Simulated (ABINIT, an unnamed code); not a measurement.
# GaN (F-43m): Bethe-Salpeter spectra with ABINIT, part 2 of 3

Aim: the absorption spectrum of GaN (F-43m) with electron-hole interaction, and what each part of the kernel does.

ABINIT 10.8.3.22 (patched build) and the unnamed code; LDA and many-body steps on it, plane waves. Known limits of the many-body steps: not at the basis limit; exchange with frozen shells missing; no spin-orbit coupling; coarse k mesh; bindings not settled in the k mesh.

So far. Step 5 (Excitons): The lowest state lies at 1.883 eV, 0.362 eV under the direct gap. Step 6 (Triplet (no exchange term)): The lowest triplet lies at 1.836 eV; without spin-orbit coupling triplets are dark, so no spectrum is read.

## (7) Beyond Tamm-Dancoff

Level of this step: Bethe-Salpeter equation on LDA with a scissors shift, plane waves, norm-conserving pseudopotentials (ABINIT).

run.abi

```
acell 3*1.0 Angstrom
rprim 
  0.000000000000 2.253500607500 2.253500607500
  2.253500607500 0.000000000000 2.253500607500
  2.253500607500 2.253500607500 0.000000000000
ntypat 2
znucl 31 7
natom 2
typat 1 2
xred 
  0.000000000000 0.000000000000 0.000000000000
  0.750000000000 0.750000000000 0.750000000000
pp_dirpath "pseudos"
pseudos "Ga.upf, N.upf"
ecut 36
ngkpt 4 4 4
nshiftk 1
shiftk 0 0 0
kptopt 1
chksymbreak 0
istwfk *1
occopt 1
irdwfk 1
optdriver 99
bs_calctype 1
mbpt_sciss 0.475 eV
bs_loband 7
nband 11
bs_exchange_term 1
bs_coulomb_term 11
bs_coupling 1
bs_algorithm 1
bs_freq_mesh 0 6 0.05 eV
zcut 0.15 eV
ecuteps 4
ecutwfn 18
inclvkb 2
irdscr 1
indata_prefix "in"
outdata_prefix "out"
tmpdata_prefix "tmp"
```

Started as:

```console
$ abinit run.abi > log
```

Numbers of over 12 decimals in the logs are rounded to 6 here.

What it wrote:

```text
.Version 10.8.3.22 of ABINIT. v10.8.2 released Aug 2026.

 Symmetries : space group F-4 3 m (#216); Bravais cF (face-center cubic)
[... echo of the input left out ...]
== DATASET  1 ==================================================================
-   mpi_nproc: 1, omp_nthreads: -1 (-1 if OMP is not activated)

--- !DatasetInfo
iteration_state: {dtset: 1, }
dimensions: {natom: 2, nkpt: 8, mband: 11, nsppol: 1, nspinor: 1, nspden: 1, mpw: 588, }
cutoff_energies: {ecut:  18.0, pawecutdg:  -1.0, }
electrons: {nelect:   1.80000000E+01, charge:   0.00000000E+00, occopt:   1.00000000E+00, tsmear:   1.00000000E-02, }

 Exciton: Calculation of dielectric properties by solving the Bethe-Salpeter equation
 in frequency domain and reciprocal space on a transitions basis set.
 Based on a program developed by L. Reining, V. Olevano, F. Sottile,
 S. Albrecht, and G. Onida. Incorporated in ABINIT by M. Giantomassi.

.Using double precision arithmetic ; gwpc =  8

[... cell and pseudopotentials left out ...]
--------------------------------------------------------------------------------

 ==== K-mesh for the wavefunctions ====
 Number of points in the irreducible wedge :     8
[... list of points left out ...]
 Together with 24 symmetry operations and time-reversal symmetry
 yields    64 points in the full Brillouin Zone.

 ==== Q-mesh for the screening function ====
 Number of points in the irreducible wedge :     8
[... list of points left out ...]
 Together with 24 symmetry operations and time-reversal symmetry
 yields    64 points in the full Brillouin Zone.

 vcoul_init : cutoff-mode = AUXILIARY_FUNCTION
 q-points for optical limit:   1
     1)      0.000010    0.000020    0.000030
 setmesh: FFT mesh size selected  =    18x   18x   18
[...]
q = (  0.782611  0.000000  0.000000) [r.l.u.]
 q = (  0.000000  0.782611  0.000000) [r.l.u.]
 q = (  0.000000  0.000000  0.782611) [r.l.u.]
 q = (  0.000000  0.677761  0.677761) [r.l.u.]
 q = (  0.677761  0.000000  0.677761) [r.l.u.]
 q = (  0.677761  0.677761  0.000000) [r.l.u.]
 Number of electrons calculated from density =   17.8421; Expected =   18.0000
 average of density, n =  0.115517
 r_s =    1.2738
 omega_plasma =   32.7853 [eV]

. Writing resonant excitonic Hamiltonian on file out_BSR; file size=   0.00 [Gb].
. Writing coupling excitonic Hamiltonian on file out_BSC; file size=   0.00 [Gb].
. Direct diagonalization of the full excitonic Hamiltonian, Matrix size= 768
. Using LAPACK sequential version to solve FHv = ev with H positive definite.
 First excitonic eigenvalue:    1.88 [eV].
 Last  excitonic eigenvalue:   16.29 [eV].

 GW  direct gap       2.24  0.00 [eV]
 EXC direct gap       1.88  0.00 [eV]
 EXC binding energy   0.36  0.00 [eV]

 Excitonic eigenvalues up to the GW energy gap [eV]
385 (  1.88  0.00)
386 (  1.88  0.00)
387 (  1.89  0.00)

 Macroscopic dielectric function:
 omega [eV] <KS_RPA_nlf>  <GW_RPA_nlf>  <BSE>
   0.0000   9.1133   0.0000   8.0600   0.0000   9.3037   0.0000
   0.0500   9.1162   0.0184   8.0615   0.0096   9.3066   0.0177
   0.1000   9.1252   0.0371   8.0663   0.0193   9.3152   0.0355
[...]
0.4000   9.3134   0.1618   8.1638   0.0814   9.4949   0.1531
   0.4500   9.3696   0.1868   8.1924   0.0930   9.5483   0.1761

 Writing KS-RPA macroscopic dielectric function without local fields to file: out_RPA_NLF_MDF
 Writing GW-RPA macroscopic dielectric function without local fields to file: out_GW_NLF_MDF
 Writing EXC Macroscopic dielectric function to file: out_EXC_MDF

== END DATASET(S) ==============================================================
================================================================================

 -outvars: echo values of variables after computation  --------
           etotal      0.0000000000E+00
            nband          11
             nkpt           8
          spgroup         216
 [... the other variables as echoed above ...]

 Calculation completed.
```

Numbers from this step:

```
direct gap of the transition levels              : 2.245 eV
transitions in the window                        : 384
lowest state                                     : 1.88 eV
binding of the lowest state below the direct gap : 0.3650 eV
Coulomb term of one mesh cell                    : 0.3846 eV
```

The binding is 0.95 times the screened Coulomb term of one mesh cell (0.38 eV), so it is not shown settled.

The lowest state lies at 1.880 eV, 0.365 eV under the direct gap.

The ε₂ has structure finer than the step of the table below, so its rows give means over 0.2 eV, whole bins alone (the curve runs from 0 to 5.95 eV). Peaks (eV: height): BSE 1.90: 23.3, 4.55: 24.5, 5.65: 12.0; no electron-hole interaction 2.25: 20.7, 5.05: 19.1; Kohn-Sham, no shift 1.75: 20.3, 4.55: 19.1, 5.55: 10.9.

Mean over the three Cartesian directions of q; broadening 0.15 eV; transition window only. Limits: finite bands, cutoff and mesh; exchange with frozen shells missing; no spin-orbit coupling; coarse k mesh; exciton not shown settled in the k mesh. ε₂ against photon energy; means over each step:

```tsv
photon energy (eV)	BSE	no electron-hole interaction	Kohn-Sham, no shift
0.2	0.0725	0.0392	0.0759
0.4	0.154	0.0818	0.163
0.6	0.258	0.132	0.278
0.8	0.407	0.196	0.450
1.0	0.647	0.285	0.749
1.2	1.10	0.421	1.38
1.4	2.16	0.652	3.11
1.6	5.57	1.11	9.82
1.8	17.4	2.24	17.7
2.0	15.1	6.19	6.77
2.2	4.73	17.3	2.44
2.4	2.03	10.7	1.25
2.6	1.18	3.42	0.814
2.8	0.839	1.57	0.624
3.0	0.700	0.949	0.548
3.2	0.669	0.690	0.540
3.4	0.722	0.578	0.593
3.6	0.877	0.546	0.722
3.8	1.21	0.575	0.989
4.0	1.97	0.671	1.58
4.2	4.13	0.873	3.25
4.4	12.6	1.30	9.69
4.6	20.8	2.39	16.3
4.8	8.06	6.21	6.53
5.0	3.56	16.3	3.18
5.2	2.91	9.90	3.21
5.4	4.66	3.83	6.72
5.6	10.4	2.93	9.34
5.8	8.16	4.78	6.87
```

## (8) RPA with local fields (no direct term)

run.abi: that of step 7 with these lines changed.

```diff
@@ -29,6 +29,6 @@
 bs_exchange_term 1
-bs_coulomb_term 11
-bs_coupling 1
-bs_algorithm 1
-bs_freq_mesh 0 6 0.05 eV
+bs_coulomb_term 0
+bs_coupling 0
+bs_algorithm 2
+bs_freq_mesh 0 8 0.05 eV
 zcut 0.15 eV
@@ -38,2 +38,4 @@
 irdscr 1
+bs_haydock_niter 300
+bs_haydock_tol -0.02 0
 indata_prefix "in"
```

Started as:

```console
$ abinit run.abi > log
```

What it wrote:

```text
.Version 10.8.3.22 of ABINIT. v10.8.2 released Aug 2026.

 Symmetries : space group F-4 3 m (#216); Bravais cF (face-center cubic)
[... echo of the input left out ...]
== DATASET  1 ==================================================================
-   mpi_nproc: 1, omp_nthreads: -1 (-1 if OMP is not activated)

--- !DatasetInfo
iteration_state: {dtset: 1, }
dimensions: {natom: 2, nkpt: 8, mband: 11, nsppol: 1, nspinor: 1, nspden: 1, mpw: 588, }
cutoff_energies: {ecut:  18.0, pawecutdg:  -1.0, }
[...]
0.0500   9.1162   0.0184   8.0615   0.0096   7.8472   0.0089
   0.1000   9.1252   0.0371   8.0663   0.0193   7.8516   0.0178
[...]
0.4000   9.3134   0.1618   8.1638   0.0814   7.9415   0.0749
   0.4500   9.3696   0.1868   8.1924   0.0930   7.9677   0.0855

== END DATASET(S) ==============================================================
================================================================================

 -outvars: echo values of variables after computation  --------
           etotal      0.0000000000E+00
            nband          11
             nkpt           8
          spgroup         216
 [... the other variables as echoed above ...]

 Calculation completed.
```

Numbers from this step:

```
direct gap of the transition levels : 2.245 eV
transitions in the window           : 384
```

The ε₂ has structure finer than the step of the table below, so its rows give means over 0.25 eV, whole bins alone (the curve runs from 0 to 7.95 eV). Peaks (eV: height): BSE 2.300: 19.3, 5.100: 17.4, 6.050: 10.8, 6.550: 13.0, 7.800: 25.9; no electron-hole interaction 2.250: 20.7, 5.050: 19.1, 6.000: 10.8, 6.500: 12.7, 7.700: 27.1; Kohn-Sham, no shift 1.750: 20.3, 4.550: 19.1, 5.550: 10.9, 6.050: 12.4, 7.250: 27.2.

Mean over the three Cartesian directions of q; broadening 0.15 eV; transition window only. Limits: finite bands, cutoff and mesh; exchange with frozen shells missing; no spin-orbit coupling; coarse k mesh. Table of ε₂ by photon energy; means over each step:

```tsv
photon energy (eV)	BSE	no electron-hole interaction	Kohn-Sham, no shift
0.25	0.0456	0.0495	0.0966
0.50	0.0973	0.106	0.217
0.75	0.164	0.179	0.401
1.00	0.261	0.286	0.758
1.25	0.423	0.470	1.69
1.50	0.749	0.848	5.60
1.75	1.61	1.89	16.8
2.00	5.20	6.53	7.13
2.25	16.0	16.9	2.06
2.50	7.09	6.16	0.998
2.75	2.03	1.90	0.662
3.00	0.976	0.959	0.550
3.25	0.643	0.655	0.549
3.50	0.527	0.556	0.648
3.75	0.516	0.564	0.910
4.00	0.591	0.674	1.61
4.25	0.797	0.959	4.31
4.50	1.33	1.74	14.7
4.75	3.18	4.93	8.94
5.00	11.7	15.4	3.26
5.25	10.2	7.83	3.76
5.50	3.48	3.14	8.98
5.75	3.69	4.09	7.11
6.00	8.81	9.22	10.7
6.25	6.84	7.08	5.41
6.50	10.7	10.8	2.75
6.75	6.44	4.84	3.48
7.00	2.87	2.72	9.71
7.25	3.24	3.72	23.3
7.50	8.04	11.2	11.9
7.75	22.6	23.2	4.27
```

## (9) Dielectric constant by perturbation theory

This step: unnamed code; DFT, LDA, linear response to an electric field, plane waves, PAW.

ε∞ sets how strongly the crystal screens. Perturbation theory gives it with local fields and without a sum over empty bands.

input.yaml

```yaml
crystal:
  lattice:
    - [0.0, 2.2535006075, 2.2535006075]
    - [2.2535006075, 0.0, 2.2535006075]
    - [2.2535006075, 2.2535006075, 0.0]
  atoms:
    - { symbol: Ga, position: [0.0, 0.0, 0.0] }
    - { symbol: "N", position: [0.75, 0.75, 0.75] }
kpoints:
  mp_grid: { grid: [8, 8, 8] }
hamiltonian:
  xc: lda
scf:
  occupations: { method: fixed }
dielectric: {}
```

Started as:

```console
$ dft run input.yaml --threads 1 --pin off --max-ram 1382MiB --backend cpu --events-out ev --progress --plain --runs-dir out
```

What it wrote:

```text
Engine: dft, aarch64-unknown-linux-gnu
Pseudopotentials: kind: paw
Pseudopotential: Ga, paw, valence charge 13, recommended cutoff 420 eV (normal), Ga.paw
Pseudopotential: N, paw, valence charge 5, recommended cutoff 420 eV (normal), N.paw
Functional definition: SPW92
  exchange = slater_x
  correlation = pw_c
Crystal: 2 atoms, lattice volume = 22.888 Å³
[...]
site 0:
         2.65087   -0.00000   -0.00000
         0.00000    2.65087    0.00000
         0.00000    0.00000    2.65087
    site 1:
        -2.65087    0.00000    0.00000
        -0.00000   -2.65087   -0.00000
        -0.00000   -0.00000   -2.65087
  Z* charge neutrality: 8.139e-4 e pre-enforcement
  solved inside a basis spanned on kpoints, on 8×8×8 k-points, its susceptibility summed on 12×12×12: ε∞ is read to err by 2.0e-2, Z* by 1.4e-2 e (field_mesh: kpoints solves on kpoints); Z* is corrected for what the basis lacks
[key lines of the parts left out:]
SCF converged after 8 iterations
Free energy (F): -4082.066747 eV
Fermi energy:    9.280396 eV
```

Elapsed: 55 s, on 1 thread; peak memory 0.37 GiB.

The field response gives a mean ε∞ of 5.97, which the model screening below takes as its input.

## (10) Model screening

This step: ABINIT 10.8.3.22 (patched build); Bethe-Salpeter equation on LDA with a scissors shift, plane waves, norm-conserving pseudopotentials.

run.abi: that of step 8 with these lines changed.

```diff
@@ -29,3 +29,3 @@
 bs_exchange_term 1
-bs_coulomb_term 0
+bs_coulomb_term 21
 bs_coupling 0
@@ -37,3 +37,4 @@
 inclvkb 2
-irdscr 1
+mdf_epsinf 5.97
+irdden 1
 bs_haydock_niter 300
```

Started as:

```console
$ abinit run.abi > log
```

What it wrote:

```text
.Version 10.8.3.22 of ABINIT. v10.8.2 released Aug 2026.

 Symmetries : space group F-4 3 m (#216); Bravais cF (face-center cubic)
[... echo of the input left out ...]
== DATASET  1 ==================================================================
-   mpi_nproc: 1, omp_nthreads: -1 (-1 if OMP is not activated)

--- !DatasetInfo
iteration_state: {dtset: 1, }
dimensions: {natom: 2, nkpt: 8, mband: 11, nsppol: 1, nspinor: 1, nspden: 1, mpw: 588, }
cutoff_energies: {ecut:  18.0, pawecutdg:  -1.0, }
[...]
0.0500   9.1162   0.0184   8.0615   0.0096  10.1376   0.0254
   0.1000   9.1252   0.0371   8.0663   0.0193  10.1499   0.0510
[...]
0.4000   9.3134   0.1618   8.1638   0.0814  10.4092   0.2255
   0.4500   9.3696   0.1868   8.1924   0.0930  10.4874   0.2613

== END DATASET(S) ==============================================================
================================================================================

 -outvars: echo values of variables after computation  --------
           etotal      0.0000000000E+00
            nband          11
             nkpt           8
          spgroup         216
 [... the other variables as echoed above ...]

 Calculation completed.
```

This step gave:

- direct gap of the transition levels: 2.245 eV
- transitions in the window: 384
- Coulomb term of one mesh cell: 0.6035 eV

The ε₂ has structure finer than the step of the table below, so its rows give means over 0.2 eV, whole bins alone (the curve runs from 0 to 7.95 eV). Peaks (eV: height): BSE 1.65: 23.7, 4.35: 25.3, 5.40: 12.2, 5.85: 11.4, 7.05: 24.3; no electron-hole interaction 2.25: 20.7, 5.05: 19.1, 6.00: 10.8, 6.50: 12.7, 7.70: 27.1; Kohn-Sham, no shift 1.75: 20.3, 4.55: 19.1, 5.55: 10.9, 6.05: 12.4, 7.25: 27.2.

Mean over the three Cartesian directions of q; broadening 0.15 eV; transition window only. Limits: finite bands, cutoff and mesh; exchange with frozen shells missing; no spin-orbit coupling; coarse k mesh; exciton not shown settled in the k mesh. The ε₂ by photon energy; means over each step:

```tsv
photon energy (eV)	BSE	no electron-hole interaction	Kohn-Sham, no shift
0.2	0.105	0.0392	0.0759
0.4	0.228	0.0818	0.163
0.6	0.395	0.132	0.278
0.8	0.661	0.196	0.450
1.0	1.16	0.285	0.749
1.2	2.36	0.421	1.38
1.4	6.34	0.652	3.11
1.6	19.0	1.11	9.82
1.8	13.9	2.24	17.7
2.0	4.35	6.19	6.77
2.2	1.93	17.3	2.44
2.4	1.14	10.7	1.25
2.6	0.827	3.42	0.814
2.8	0.700	1.57	0.624
3.0	0.679	0.949	0.548
3.2	0.743	0.690	0.540
3.4	0.916	0.578	0.593
3.6	1.29	0.546	0.722
3.8	2.14	0.575	0.989
4.0	4.64	0.671	1.58
4.2	14.4	0.873	3.25
4.4	20.5	1.30	9.69
4.6	7.46	2.39	16.3
4.8	3.49	6.21	6.53
5.0	3.04	16.3	3.18
5.2	5.29	9.90	3.21
5.4	11.0	3.83	6.72
5.6	7.75	2.93	9.34
5.8	9.75	4.78	6.87
6.0	7.62	9.70	11.3
6.2	3.31	7.00	6.62
6.4	2.56	9.67	3.10
6.6	3.42	9.30	2.70
6.8	7.80	3.83	3.90
7.0	20.4	2.67	9.26
7.2	13.8	3.22	23.5
7.4	5.14	6.30	17.6
7.6	2.97	18.4	7.31
7.8	3.09	22.2	3.72
```

## (11) Empty states on the mesh, 6×6×6 mesh, 23 bands

This step: DFT, LDA, plane waves, norm-conserving pseudopotentials.

run.abi

```
acell 3*1.0 Angstrom
rprim 
  0.000000000000 2.253500607500 2.253500607500
  2.253500607500 0.000000000000 2.253500607500
  2.253500607500 2.253500607500 0.000000000000
ntypat 2
znucl 31 7
natom 2
typat 1 2
xred 
  0.000000000000 0.000000000000 0.000000000000
  0.750000000000 0.750000000000 0.750000000000
pp_dirpath "pseudos"
pseudos "Ga.upf, N.upf"
ecut 36
ngkpt 6 6 6
nshiftk 1
shiftk 0.11 0.21 0.31
kptopt 3
chksymbreak 0
iscf -2
irdden 1
istwfk *1
nband 23
nbdbuf 4
tolwfr 1e-09
nstep 60
prtvol 0
indata_prefix "in"
outdata_prefix "out"
tmpdata_prefix "tmp"
```

Started as:

```console
$ abinit run.abi > log
```

What it wrote:

```text
.Version 10.8.3.22 of ABINIT. v10.8.2 released Aug 2026.

 Symmetries : space group F-4 3 m (#216); Bravais cF (face-center cubic)
[... echo of the input left out ...]
== DATASET  1 ==================================================================
-   mpi_nproc: 1, omp_nthreads: -1 (-1 if OMP is not activated)

--- !DatasetInfo
iteration_state: {dtset: 1, }
dimensions: {natom: 2, nkpt: 216, mband: 23, nsppol: 1, nspinor: 1, nspden: 1, mpw: 1609, }
cutoff_energies: {ecut:  36.0, pawecutdg:  -1.0, }
[...]
-0.39713   -0.31904   -0.31899   -0.31888   -0.30777   -0.30771    0.17269    0.18030
   0.18136    0.25578    0.55054    0.55669    0.55713    0.82109    0.84077    0.86161
   0.87278    0.91542    0.93594    1.02485    1.37315    1.37460    1.37674
 prteigrs : prtvol=0 or 1, do not print more k-points.

== END DATASET(S) ==============================================================
================================================================================

 -outvars: echo values of variables after computation  --------
            nband          23
             nkpt         216
          spgroup         216
 [... the other variables as echoed above ...]

 Calculation completed.
```

This step gave:

| Property | Result |
| --- | --- |
| gap | 2.025 eV |
| k of the valence top | 0.0183, 0.035, 0.0517 |
| k of the conduction bottom | 0.0183, 0.035, 0.0517 |
| least direct gap | 2.025 eV |
| k points computed | 216 |
| lowest point of the top converged band, above the valence top | 20.53 eV |

On this mesh the gap is 2.025 eV.

## (12) Denser, shifted k mesh (6×6×6)

This step: Bethe-Salpeter equation on LDA with a scissors shift, plane waves, norm-conserving pseudopotentials.

run.abi: that of step 11 with these lines changed.

```diff
@@ -20,10 +20,23 @@
 chksymbreak 0
-iscf -2
+istwfk *1
+occopt 1
+irdwfk 1
+optdriver 99
+bs_calctype 1
+mbpt_sciss 0.475 eV
+bs_loband 7
+nband 11
+bs_exchange_term 1
+bs_coulomb_term 21
+bs_coupling 0
+bs_algorithm 2
+bs_freq_mesh 0 9 0.05 eV
+zcut 0.15 eV
+ecuteps 3
+ecutwfn 18
+inclvkb 2
+mdf_epsinf 5.97
 irdden 1
-istwfk *1
-nband 23
-nbdbuf 4
-tolwfr 1e-09
-nstep 60
-prtvol 0
+bs_haydock_niter 300
+bs_haydock_tol -0.02 0
 indata_prefix "in"
```

Started as:

```console
$ abinit run.abi > log
```

What it wrote:

```text
.Version 10.8.3.22 of ABINIT. v10.8.2 released Aug 2026.

 Symmetries : space group F-4 3 m (#216); Bravais cF (face-center cubic)
[... echo of the input left out ...]
== DATASET  1 ==================================================================
-   mpi_nproc: 1, omp_nthreads: -1 (-1 if OMP is not activated)

--- !DatasetInfo
iteration_state: {dtset: 1, }
dimensions: {natom: 2, nkpt: 216, mband: 11, nsppol: 1, nspinor: 1, nspden: 1, mpw: 574, }
cutoff_energies: {ecut:  18.0, pawecutdg:  -1.0, }
[...]
0.0500   5.4750   0.0035   5.1028   0.0023   5.9943   0.0044
   0.1000   5.4767   0.0070   5.1039   0.0045   5.9965   0.0089
[...]
0.4000   5.5121   0.0293   5.1268   0.0187   6.0413   0.0371
   0.4500   5.5224   0.0334   5.1333   0.0212   6.0544   0.0422

== END DATASET(S) ==============================================================
================================================================================

 -outvars: echo values of variables after computation  --------
           etotal      0.0000000000E+00
            nband          11
             nkpt         216
          spgroup         216
 [... the other variables as echoed above ...]

 Calculation completed.
```

This step gave:

```
direct gap of the transition levels : 2.501 eV
transitions in the window           : 1296
Coulomb term of one mesh cell       : 0.4024 eV
```

The ε₂ has structure finer than the step of the table below, so its rows give means over 0.25 eV, whole bins alone (the curve runs from 0 to 9 eV). Peaks (eV: height): BSE 2.100: 4.06, 3.900: 4.62, 5.400: 8.57, 6.250: 9.47, 8.900: 8.24; no electron-hole interaction 2.500: 2.99, 4.500: 3.02, 7.250: 9.31; Kohn-Sham, no shift 2.050: 3.03, 4.000: 3.03, 6.750: 9.29.

Mean over the three Cartesian directions of q; broadening 0.15 eV; transition window only. Limits: finite bands, cutoff and mesh; exchange with frozen shells missing; no spin-orbit coupling; exciton not shown settled in the k mesh. The ε₂ by photon energy; means over each step:

```tsv
photon energy (eV)	BSE	no electron-hole interaction	Kohn-Sham, no shift
0.25	0.0222	0.0113	0.0175
0.50	0.0467	0.0233	0.0369
0.75	0.0770	0.0370	0.0612
1.00	0.119	0.0539	0.0961
1.25	0.189	0.0768	0.156
1.50	0.333	0.112	0.293
1.75	0.784	0.175	0.798
2.00	2.75	0.326	2.46
2.25	2.98	0.918	1.75
2.50	1.31	2.55	0.722
2.75	0.848	1.62	0.576
3.00	1.48	0.680	1.16
3.25	3.44	0.598	2.17
3.50	3.42	1.28	2.07
3.75	3.87	2.19	2.50
4.00	4.45	2.07	2.93
4.25	3.25	2.60	2.20
4.50	2.82	2.90	1.83
4.75	4.08	2.11	2.43
5.00	5.82	1.87	3.38
5.25	7.52	2.52	4.29
5.50	8.07	3.47	5.41
5.75	6.86	4.42	5.17
6.00	7.07	5.45	4.92
6.25	9.11	5.10	6.75
6.50	8.18	5.00	7.89
6.75	8.16	6.97	9.03
7.00	7.24	7.97	8.76
7.25	6.28	9.06	8.75
7.50	5.12	8.76	7.89
7.75	3.61	8.78	5.05
8.00	2.83	7.61	3.36
8.25	3.24	4.83	3.54
8.50	5.13	3.30	4.92
8.75	7.56	3.63	6.96
```

(Continued in part 3 of 3.)

[Paths, hosts, dates, memory and timing lines, banners, echoed tables and standing remarks are left out of the program output.]

[Logs are printed without paths, hosts, clocks, repeated set-up lines and the standing remarks that a program may print on its own settings, such as how far it seeks lower states.]

[Runs of the session that timed out or met a known fault of the program may be left out.]

[Hosts, paths, dates, database ids (printed as entryN), source tags and the programs' standing remarks are cut or masked in the printed files.]

[G0W0 gaps are taken among the corrected bands and points alone; a level outside them can change the order at an edge.]

[Where the unnamed code stands beside ABINIT at settings called matched, ABINIT's density can come from a denser mesh and the files from another edition; pairs whose starting gaps differed by over 0.03 eV were left out, so agreement reads better than it is.]
